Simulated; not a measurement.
## Si3N4 (P6_3/m): V_Si, q = −3

How does the lattice of Si3N4 (P6_3/m) respond to V_Si at charge −3, and which states lie at the filling edge? The model is a cell of 126 host atoms with 1 Si taken out.

Calculated with an electronic-structure code; plane-wave PAW DFT, PBEsol and r2SCAN; relaxation and single points of a defect supercell at fixed charge in a uniform background.

### 1. The structure

The cell holds 125 atoms: 53 Si and 72 N. Cell: a = 13.206 Å, b = 13.206 Å, c = 8.731 Å, α = 90.0°, β = 90.0°, γ = 120.0°. It derives from Si3N4 (space group P6_3/m). Nearest the centre at fractional (0.353, 0.473, 0.583): N61 at 1.73 Å, N112 at 1.74 Å, N70 at 1.74 Å, N66 at 1.74 Å, Si85 at 2.91 Å, Si2 at 2.91 Å, Si55 at 3.00 Å, Si51 at 3.00 Å. The cell carries charge −3.

Screening for the image-charge correction: ε∞ = (4.29, 4.29, 4.37), ε0 = (8.29, 8.29, 8.25), from a response run on this crystal (DFPT, PBEsol) at that run's own cell.

The cell's shortest repeat is 8.7 Å.

The total moment is held at 1 μB.

### 2. Geometry, PBEsol

Each atom starts 0.05 Å or so off its site in a random direction: a symmetric start keeps its symmetry, and would miss off-centre moves and Jahn–Teller distortions. Forces are taken at one point at (¼, ¼, ¼). The cell holds 3 electrons more than the neutral one, with a uniform background that keeps it neutral on the whole. The electron count is odd, so at least one spin is unpaired; this run locks the moment at 1 μB.

qm3_M1.relax/input.yaml reads:

```yaml
crystal:
  lattice:
    - [11.43668588, 6.60297367, 0.0]
    - [-11.43668588, 6.60297367, 0.0]
    - [0.0, 0.0, 8.73076733]
  atoms:
    - { symbol: Si, position: [0.01950046, 0.80655545, 0.25] }
    - { symbol: Si, position: [0.3528338, 0.47322211, 0.25] }
    - { symbol: Si, position: [0.68616713, 0.13988878, 0.25] }
    - { symbol: Si, position: [0.21294502, 0.01950046, 0.08333333] }
    - { symbol: Si, position: [0.54627835, 0.68616713, 0.08333333] }
    - { symbol: Si, position: [0.87961168, 0.3528338, 0.08333333] }
    - { symbol: Si, position: [0.13988878, 0.45372165, 0.08333333] }
    - { symbol: Si, position: [0.47322211, 0.12038832, 0.08333333] }
    - { symbol: Si, position: [0.80655545, 0.78705498, 0.08333333] }
    - { symbol: Si, position: [0.19344455, 0.21294502, 0.25] }
    - { symbol: Si, position: [0.52677789, 0.87961168, 0.25] }
    - { symbol: Si, position: [0.86011122, 0.54627835, 0.25] }
    - { symbol: Si, position: [0.12038832, 0.6471662, 0.25] }
    - { symbol: Si, position: [0.45372165, 0.31383287, 0.25] }
    - { symbol: Si, position: [0.78705498, 0.98049954, 0.25] }
    - { symbol: Si, position: [0.31383287, 0.86011122, 0.08333333] }
    - { symbol: Si, position: [0.6471662, 0.52677789, 0.08333333] }
    - { symbol: Si, position: [0.98049954, 0.19344455, 0.08333333] }
    - { symbol: "N", position: [0.0, 0.66666667, 0.25] }
    - { symbol: "N", position: [0.33333333, 0.33333333, 0.25] }
    - { symbol: "N", position: [0.66666667, 0.0, 0.25] }
    - { symbol: "N", position: [0.0, 0.33333333, 0.08333333] }
    - { symbol: "N", position: [0.33333333, 0.0, 0.08333333] }
    - { symbol: "N", position: [0.66666667, 0.66666667, 0.08333333] }
    - { symbol: "N", position: [0.21345843, 0.45653274, 0.25] }
    - { symbol: "N", position: [0.54679176, 0.12319941, 0.25] }
    - { symbol: "N", position: [0.8801251, 0.78986608, 0.25] }
    - { symbol: "N", position: [0.09025902, 0.8801251, 0.08333333] }
    - { symbol: "N", position: [0.42359235, 0.54679176, 0.08333333] }
    - { symbol: "N", position: [0.75692569, 0.21345843, 0.08333333] }
    - { symbol: "N", position: [0.12319941, 0.57640765, 0.08333333] }
    - { symbol: "N", position: [0.45653274, 0.24307431, 0.08333333] }
    - { symbol: "N", position: [0.78986608, 0.90974098, 0.08333333] }
    - { symbol: "N", position: [0.21013392, 0.09025902, 0.25] }
    - { symbol: "N", position: [0.54346726, 0.75692569, 0.25] }
    - { symbol: "N", position: [0.87680059, 0.42359235, 0.25] }
    - { symbol: "N", position: [0.1198749, 0.21013392, 0.08333333] }
    - { symbol: "N", position: [0.45320824, 0.87680059, 0.08333333] }
    - { symbol: "N", position: [0.78654157, 0.54346726, 0.08333333] }
    - { symbol: "N", position: [0.24307431, 0.78654157, 0.25] }
    - { symbol: "N", position: [0.57640765, 0.45320824, 0.25] }
    - { symbol: "N", position: [0.90974098, 0.1198749, 0.25] }
    - { symbol: Si, position: [0.01950046, 0.80655545, 0.58333333] }
    - { symbol: Si, position: [0.68616713, 0.13988878, 0.58333333] }
    - { symbol: Si, position: [0.21294502, 0.01950046, 0.41666667] }
    - { symbol: Si, position: [0.54627835, 0.68616713, 0.41666667] }
    - { symbol: Si, position: [0.87961168, 0.3528338, 0.41666667] }
    - { symbol: Si, position: [0.13988878, 0.45372165, 0.41666667] }
    - { symbol: Si, position: [0.47322211, 0.12038832, 0.41666667] }
    - { symbol: Si, position: [0.80655545, 0.78705498, 0.41666667] }
    - { symbol: Si, position: [0.19344455, 0.21294502, 0.58333333] }
    - { symbol: Si, position: [0.52677789, 0.87961168, 0.58333333] }
    - { symbol: Si, position: [0.86011122, 0.54627835, 0.58333333] }
    - { symbol: Si, position: [0.12038832, 0.6471662, 0.58333333] }
    - { symbol: Si, position: [0.45372165, 0.31383287, 0.58333333] }
    - { symbol: Si, position: [0.78705498, 0.98049954, 0.58333333] }
    - { symbol: Si, position: [0.31383287, 0.86011122, 0.41666667] }
    - { symbol: Si, position: [0.6471662, 0.52677789, 0.41666667] }
    - { symbol: Si, position: [0.98049954, 0.19344455, 0.41666667] }
    - { symbol: "N", position: [0.0, 0.66666667, 0.58333333] }
    - { symbol: "N", position: [0.33333333, 0.33333333, 0.58333333] }
    - { symbol: "N", position: [0.66666667, 0.0, 0.58333333] }
    - { symbol: "N", position: [0.0, 0.33333333, 0.41666667] }
    - { symbol: "N", position: [0.33333333, 0.0, 0.41666667] }
    - { symbol: "N", position: [0.66666667, 0.66666667, 0.41666667] }
    - { symbol: "N", position: [0.21345843, 0.45653274, 0.58333333] }
    - { symbol: "N", position: [0.54679176, 0.12319941, 0.58333333] }
    - { symbol: "N", position: [0.8801251, 0.78986608, 0.58333333] }
    - { symbol: "N", position: [0.09025902, 0.8801251, 0.41666667] }
    - { symbol: "N", position: [0.42359235, 0.54679176, 0.41666667] }
    - { symbol: "N", position: [0.75692569, 0.21345843, 0.41666667] }
    - { symbol: "N", position: [0.12319941, 0.57640765, 0.41666667] }
    - { symbol: "N", position: [0.45653274, 0.24307431, 0.41666667] }
    - { symbol: "N", position: [0.78986608, 0.90974098, 0.41666667] }
    - { symbol: "N", position: [0.21013392, 0.09025902, 0.58333333] }
    - { symbol: "N", position: [0.54346726, 0.75692569, 0.58333333] }
    - { symbol: "N", position: [0.87680059, 0.42359235, 0.58333333] }
    - { symbol: "N", position: [0.1198749, 0.21013392, 0.41666667] }
    - { symbol: "N", position: [0.45320824, 0.87680059, 0.41666667] }
    - { symbol: "N", position: [0.78654157, 0.54346726, 0.41666667] }
    - { symbol: "N", position: [0.24307431, 0.78654157, 0.58333333] }
    - { symbol: "N", position: [0.57640765, 0.45320824, 0.58333333] }
    - { symbol: "N", position: [0.90974098, 0.1198749, 0.58333333] }
    - { symbol: Si, position: [0.01950046, 0.80655545, 0.91666667] }
    - { symbol: Si, position: [0.3528338, 0.47322211, 0.91666667] }
    - { symbol: Si, position: [0.68616713, 0.13988878, 0.91666667] }
    - { symbol: Si, position: [0.21294502, 0.01950046, 0.75] }
    - { symbol: Si, position: [0.54627835, 0.68616713, 0.75] }
    - { symbol: Si, position: [0.87961168, 0.3528338, 0.75] }
    - { symbol: Si, position: [0.13988878, 0.45372165, 0.75] }
    - { symbol: Si, position: [0.47322211, 0.12038832, 0.75] }
    - { symbol: Si, position: [0.80655545, 0.78705498, 0.75] }
    - { symbol: Si, position: [0.19344455, 0.21294502, 0.91666667] }
    - { symbol: Si, position: [0.52677789, 0.87961168, 0.91666667] }
    - { symbol: Si, position: [0.86011122, 0.54627835, 0.91666667] }
    - { symbol: Si, position: [0.12038832, 0.6471662, 0.91666667] }
    - { symbol: Si, position: [0.45372165, 0.31383287, 0.91666667] }
    - { symbol: Si, position: [0.78705498, 0.98049954, 0.91666667] }
    - { symbol: Si, position: [0.31383287, 0.86011122, 0.75] }
    - { symbol: Si, position: [0.6471662, 0.52677789, 0.75] }
    - { symbol: Si, position: [0.98049954, 0.19344455, 0.75] }
    - { symbol: "N", position: [0.0, 0.66666667, 0.91666667] }
    - { symbol: "N", position: [0.33333333, 0.33333333, 0.91666667] }
    - { symbol: "N", position: [0.66666667, 0.0, 0.91666667] }
    - { symbol: "N", position: [0.0, 0.33333333, 0.75] }
    - { symbol: "N", position: [0.33333333, 0.0, 0.75] }
    - { symbol: "N", position: [0.66666667, 0.66666667, 0.75] }
    - { symbol: "N", position: [0.21345843, 0.45653274, 0.91666667] }
    - { symbol: "N", position: [0.54679176, 0.12319941, 0.91666667] }
    - { symbol: "N", position: [0.8801251, 0.78986608, 0.91666667] }
    - { symbol: "N", position: [0.09025902, 0.8801251, 0.75] }
    - { symbol: "N", position: [0.42359235, 0.54679176, 0.75] }
    - { symbol: "N", position: [0.75692569, 0.21345843, 0.75] }
    - { symbol: "N", position: [0.12319941, 0.57640765, 0.75] }
    - { symbol: "N", position: [0.45653274, 0.24307431, 0.75] }
    - { symbol: "N", position: [0.78986608, 0.90974098, 0.75] }
    - { symbol: "N", position: [0.21013392, 0.09025902, 0.91666667] }
    - { symbol: "N", position: [0.54346726, 0.75692569, 0.91666667] }
    - { symbol: "N", position: [0.87680059, 0.42359235, 0.91666667] }
    - { symbol: "N", position: [0.1198749, 0.21013392, 0.75] }
    - { symbol: "N", position: [0.45320824, 0.87680059, 0.75] }
    - { symbol: "N", position: [0.78654157, 0.54346726, 0.75] }
    - { symbol: "N", position: [0.24307431, 0.78654157, 0.91666667] }
    - { symbol: "N", position: [0.57640765, 0.45320824, 0.91666667] }
    - { symbol: "N", position: [0.90974098, 0.1198749, 0.91666667] }
  host:
    repeats: [1, 1, 3]
    atoms:
      - { symbol: Si, position: [0.01950046, 0.80655545, 0.75] }
      - { symbol: Si, position: [0.3528338, 0.47322211, 0.75] }
      # ... 40 more atoms of the perfect host
total_charge: -3
basis:
  ecutwfc: 420
  xc_grid: 2
hamiltonian:
  xc: pbesol
  pseudopotentials: { kind: paw, paw: { folder: soft_1 }, xc_functional: pbe }
kpoints:
  mp_grid: { grid: [1, 1, 1], shift: [0.25, 0.25, 0.25] }
magnetization:
  spin_polarized: true
  initial_magnetization: 1
  spin_locking: { lock_magnetization: hard }
scf:
  occupations: { method: fixed }
  max_iter: 100
output:
  forces: true
  charged_corrections:
    epsilon: [4.29, 4.29, 4.37]
    static_epsilon: [8.29, 8.29, 8.25]
    defect_position: [0.352834, 0.473222, 0.583333]
relax:
  f_tol: 0.02
  max_steps: 80
  random_displacement: { amplitude: 0.05, seed: 8735 }
checkpoint:
  write: "../qm3_M1.relax.run"
  compress: false
  write_wavefunctions: true
  write_every: 100000
```

Run with:

```console
$ dft run input.yaml --threads 4 --pin off --max-ram 15073MiB --backend cpu --events-out ev --progress --plain --runs-dir out
```

Numbers of over 12 decimals in the logs are rounded to 6 here.

The program printed:

```text
[... repeated set-up lines and file paths are left out, and long positions are rounded to six places ...]
Engine: dft, aarch64-unknown-linux-gnu
Pseudopotentials: kind: paw
Pseudopotential: Si, paw, valence charge 4, recommended cutoff 420 eV (normal), soft_1/Si.paw
Pseudopotential: N, paw, valence charge 5, recommended cutoff 420 eV (normal), soft_1/N.paw
Functional definition: PBEsol
  exchange = pbesol_x
  correlation = pbesol_c
Crystal: 125 atoms, lattice volume = 1318.628 Å³
Basis set: ecut = 420 eV, 25805 PW (Γ), exchange–correlation on 180×180×120 points (8 copies of the dense FFT grid, shifted against one another)
Bands: 413, of which v1, the nominal top of the filled ones, is band 288 counted from 1 (287 counted from 0)
Symmetry: 1 space group operations
k-points: 1
Non-local potential: Si, projectors of the file, l = 0: 2, l = 1: 2, l = 2: 1
Non-local potential: N, projectors of the file, l = 0: 2, l = 1: 2, l = 2: 1
PAW form: soft (Blöchl's): semilocal exchange-correlation on the pseudo side does not see the compensation charge
PAW frozen core: Si, regenerated for the run's functional, and the local potential with it (the file was generated under x = pbe(κ = 0.804, μ = 0.219515), c = pbe(β = 0.066725))
PAW frozen core: N, regenerated for the run's functional, and the local potential with it (the file was generated under x = pbe(κ = 0.804, μ = 0.219515), c = pbe(β = 0.066725))
PAW one-centre angular grid: Si, 110 points (default); XC on 64 Gauss nodes
PAW one-centre angular grid: N, 110 points (default); XC on 64 Gauss nodes
Initial density: superposition of atomic densities (chi_scale 0.1, normalization cell, long waves kept (reshape's long-wave potential 0.21 eV rms))
Starting moments: Σ|m| = 1 μB on 125 of 125 sites
Initial wavefunctions: pseudopotential atomic-orbital guess
Functional: x = pbesol(κ = 0.804, μ = 0.123457), c = pbesol(β = 0.046)
SCF iter   1: F=—  HF=-60386.915278 eV  |F-HF|=—  |Δ(HF+E_count)|=         —  Δρ=7.08e-2 (↑7.08e-2 ↓7.06e-2)  dr2=2.81e2  dr2_m=2.37e-1  M=1.000 μB ∫|m|=1.028 μB  β_m=0.30  ethr=3.10e-3  ⟨swp⟩=6.0  Hψ=3282  notcnv=0  defer=242
preconditioner: auto → Resta (q_TF=auto, 2.376 Å⁻¹)  ε∞=3.6  [insulator: Δε(μ)=0.081 eV  Ē_g=15.204 eV  n_scr=282 (ndim 8)  ℏωp=24.5 eV  f_vac=0.010  ε∞_Penn≈3.6]
spin=Collinear: Resta preconditioning applied to the charge; magnetization (m = ρ↑ − ρ↓) channel mixes plain (no charge-response kernel on spin).
SCF iter   2: F=—  HF=-60320.186182 eV  |F-HF|=—  |Δ(HF+E_count)|=    6.67e1  Δρ=3.71e-2 (↑3.66e-2 ↓3.71e-2)  dr2=7.30e1  dr2_m=1.78e-1  M=1.000 μB ∫|m|=1.037 μB  β_m=0.44  ethr=3.10e-3  ⟨swp⟩=3.0  Hψ=1431  notcnv=0  defer=242
SCF iter   3: F=—  HF=-60301.132364 eV  |F-HF|=—  |Δ(HF+E_count)|=    1.91e1  Δρ=1.88e-2 (↑1.45e-2 ↓1.88e-2)  dr2=1.02e1  dr2_m=2.74e-1  M=1.000 μB ∫|m|=1.108 μB  β_m=0.50  ethr=3.10e-3  ⟨swp⟩=3.0  Hψ=1417  notcnv=0  defer=243
SCF iter   4: F=—  HF=-60299.745594 eV  |F-HF|=—  |Δ(HF+E_count)|=    1.39e0  Δρ=1.05e-2 (↑8.02e-3 ↓1.05e-2)  dr2=3.63e0  dr2_m=8.83e-2  M=1.000 μB ∫|m|=1.072 μB  β_m=0.52  ethr=1.78e-3  ⟨swp⟩=2.5  Hψ=1283  notcnv=0  defer=246
SCF iter   5: F=—  HF=-60299.400633 eV  |F-HF|=—  |Δ(HF+E_count)|=   3.45e-1  Δρ=6.39e-3 (↑2.65e-3 ↓6.39e-3)  dr2=8.79e-1  dr2_m=9.09e-2  M=1.000 μB ∫|m|=1.082 μB  β_m=0.46  ethr=6.31e-4  ⟨swp⟩=2.5  Hψ=1157  notcnv=0  defer=247
SCF iter   6: F=—  HF=-60299.348980 eV  |F-HF|=—  |Δ(HF+E_count)|=   5.17e-2  Δρ=2.76e-3 (↑1.15e-3 ↓2.76e-3)  dr2=1.89e-1  dr2_m=2.20e-2  M=1.000 μB ∫|m|=1.073 μB  β_m=0.50  ethr=1.53e-4  ⟨swp⟩=2.5  Hψ=942  notcnv=0  defer=247
SCF iter   7: F=—  HF=-60299.369261 eV  |F-HF|=—  |Δ(HF+E_count)|=   2.03e-2  Δρ=2.89e-3 (↑6.24e-4 ↓2.89e-3)  dr2=1.65e-1  dr2_m=2.35e-2  M=1.000 μB ∫|m|=1.081 μB  β_m=0.49  ethr=3.28e-5  ⟨swp⟩=2.5  Hψ=1157  notcnv=0  defer=247
[...]
Stability checked in part: among states of this total moment the steps that led to this state did not find it unstable. No probe was made; neither looks for a lower state of another moment (fixed_total_moment; see scf.lower_state_search)
Magnetization: 1.0000 μB (288.0000 up, 287.0000 down)
Absolute magnetization: 1.0827 μB (∫|ρ↑−ρ↓|, with the PAW one-centre terms)
Spin contamination: 0.0026 ħ² per cell (⟨S²⟩ above its minimum at these occupations)
Per-site moments (μB) at R_I (Å): [(6.942059472876403e-5, 0.712319), (0.000380029, 0.676815), (5.860021096849618e-5, 0.713242), [... 122 left out ...]
Free energy (F): -60306.022671 eV
Harris-Foulkes:  -60306.022671 eV  (|F-HF|=2.41e-9)
Internal energy: -60306.022671 eV  (E = F + TS)
E sigma→0 (E₀):  -60306.022671 eV
Fermi energy:    8.601850 (↑ 8.444325, ↓ 8.601850) eV
--- Per-component energies (eV) ---
  E_band       = 414.105450
  E_kinetic    = 11945.032841
  E_local      = -18445.586817  (includes V_loc(G=0)·N_el)
  E_nonlocal   = 3663.817255
  E_hartree    = 6483.053251
  E_xc         = -7344.047874
  E_vxc        = -8117.004583  (∫ρ·V_xc dr)
  E_paw        = -35299.257416  (= ΣΔE_a)
  E_vpaw       = -1598.324821  (= ΣTr[D̂ρ^β])
  E_aug_tail   = 0.064520  (compensation charges beyond the density's cutoff)
  E_ewald      = -21312.794261
  E_core_change = 3.695832  (= ΣΔE_core)
  E_smearing   = -0.000000  (= −TS)
  E_closure    = -0.000000  (closes the sum)
  E_deformation_potential = -48.262295  (in the stress; not in F)
  Σ components = -60306.022671   (vs F -60306.022671, Δ=0.00e0)
--- Forces (eV/Å), atoms counted from 1 ---
  atom   1  Si    -0.00055081    -0.00153188    -0.00212813
  atom   2  Si     0.00395105    -0.00066000    -0.00027054
  [... 43 atoms left out ...]
  atom  46  Si    -0.00575818    -0.00257185     0.00129802
  [... 4 atoms left out ...]
  atom  51  Si    -0.01190788    -0.00967408     0.00128856
  [... 3 atoms left out ...]
  atom  55  Si     0.01193456     0.00962539     0.00238967
  [... 5 atoms left out ...]
  atom  61  N     -0.00028195     0.00381770    -0.00139073
  [... 4 atoms left out ...]
  atom  66  N      0.00815245     0.00295255    -0.00036657
  [... 3 atoms left out ...]
  atom  70  N     -0.00180433     0.00168619     0.00101712
  [... 14 atoms left out ...]
  atom  85  Si    -0.00082164    -0.00264080     0.00651171
  [... 2 atoms left out ...]
  atom  88  Si    -0.00502913     0.00690436    -0.00465380
  [... 23 atoms left out ...]
  atom 112  N      0.00233530    -0.00011816     0.00007218
  [... 13 atoms left out ...]
  max |Σ_I F_I| component: 3.93e-5 eV/Å
--- Charged-cell corrections in eV (Makov–Payne, q = -3.000 e, ε = [8.290, 8.290, 8.250]) ---
  F (periodic)     = -60306.022671  (uncorrected; the corrections below are reported, never added to it)
  E_corr1          = +1.964605  (monopole, q²α_M/2ε̄L, of the cell on which ε is isotropic)
  F Makov-Payne    = -60304.058066  (F + E_corr1; no measured alignment; for a localised charge, not one spread in a band: unchecked)
  no potential alignment in this run, which stands beside a crystal: run the host's input off dft write-host-input, and read the two finished runs by dft place-levels (neither reads a slab, a wire or a sheet, whose cell leaves a vacuum)
--- Band table (eV) ---
  k-point 0 ↑: bands = ["-10.1555", "-10.0284", "-9.7709", "-9.5165", [... 405 left out ...] "16.9752", "16.9857", "17.0251", "17.0487"]
  k-point 0 ↓: bands = ["-10.1540", "-10.0274", "-9.7671", "-9.5150", [... 405 left out ...] "16.9806", "16.9895", "17.0283", "17.0524"]
--- Relaxed structure (8 steps of the walk, 7 accepted, 0 SCFs on fresh bases) ---
  F+E_penalty+E_count = -60306.02267117 eV   max|allowed force component| = 1.193e-2 eV/Å
  atoms:
    - { symbol: Si, position: [0.019465, 0.806386, 0.249269] }
    - { symbol: Si, position: [0.352627, 0.473470, 0.256411] }
    [... 43 atoms left out ...]
    - { symbol: Si, position: [0.543515, 0.681907, 0.415766] }
    [... 4 atoms left out ...]
    - { symbol: Si, position: [0.195652, 0.218102, 0.583106] }
    [... 3 atoms left out ...]
    - { symbol: Si, position: [0.452129, 0.316770, 0.583111] }
    [... 5 atoms left out ...]
    - { symbol: N, position: [0.332164, 0.325569, 0.583160] }
    [... 4 atoms left out ...]
    - { symbol: N, position: [0.206140, 0.452479, 0.583106] }
    [... 3 atoms left out ...]
    - { symbol: N, position: [0.436273, 0.546347, 0.401687] }
    [... 14 atoms left out ...]
    - { symbol: Si, position: [0.352598, 0.473460, 0.909768] }
    [... 2 atoms left out ...]
    - { symbol: Si, position: [0.543446, 0.681883, 0.750392] }
    [... 23 atoms left out ...]
    - { symbol: N, position: [0.436085, 0.546369, 0.764386] }
    [... 13 atoms left out ...]
[key lines of the parts left out:]
SCF converged after 9 iterations
```

Elapsed: 10 min, on 4 threads of Arm Neoverse V2, shared host; peak memory 5.5 GiB.

Relaxation path:

```
step  energy less that of the first step (eV)  largest force component (eV/Å)
   1                                   0.0000                          6.0011
   2                                  -4.3932                          3.6962
   3                                  -6.5540                          0.4503
   4                                  -6.4848                          1.5511
   5                                  -6.6417                          0.0901
   6                                  -6.6450                          0.0753
   7                                  -6.6454                          0.0272
   8                                  -6.6457                          0.0119
```

Relaxation step 4 was tried and not accepted.

The atoms that moved most (Å, from the sites as typed, ahead of the random displacement, the mean shift of all atoms taken out):

```
atom      dx      dy      dz  length
 N70   0.152   0.083  -0.129   0.216
N112   0.150   0.082   0.128   0.213
 N61   0.078  -0.057   0.000   0.096
 N66  -0.035  -0.073   0.000   0.081
 N75  -0.026  -0.076   0.000   0.081
 N82   0.070   0.023   0.000   0.073
Si90   0.029   0.011  -0.053   0.061
Si48   0.029   0.011   0.053   0.061
```

The largest force component ends at 0.0119 eV/Å, within the tolerance of 0.02 eV/Å. The energy fell by 6.65 eV, counted from the randomly displaced start.

Neighbours of the ideal centre at the end:

```
atom  distance (Å)
 N66         1.816
 N61         1.829
N112         1.892
 N70         1.897
Si85         2.850
 Si2         2.854
Si51         2.944
Si55         2.949
```

[end of part 1 of 2]

[Logs are printed without paths, hosts, clocks, repeated set-up lines and the standing remarks that a program may print on its own settings, such as how far it seeks lower states.]

[Hosts, paths, dates, database ids (printed as entryN), source tags and the programs' standing remarks are cut or masked in the printed files.]

[A defect's name tells the site on which it was built; relaxed atoms can leave that site.]

[For some hosts the program warned that the k-mesh of the response run may be too coarse for force constants and the static dielectric constant; such warnings are not shown here.]
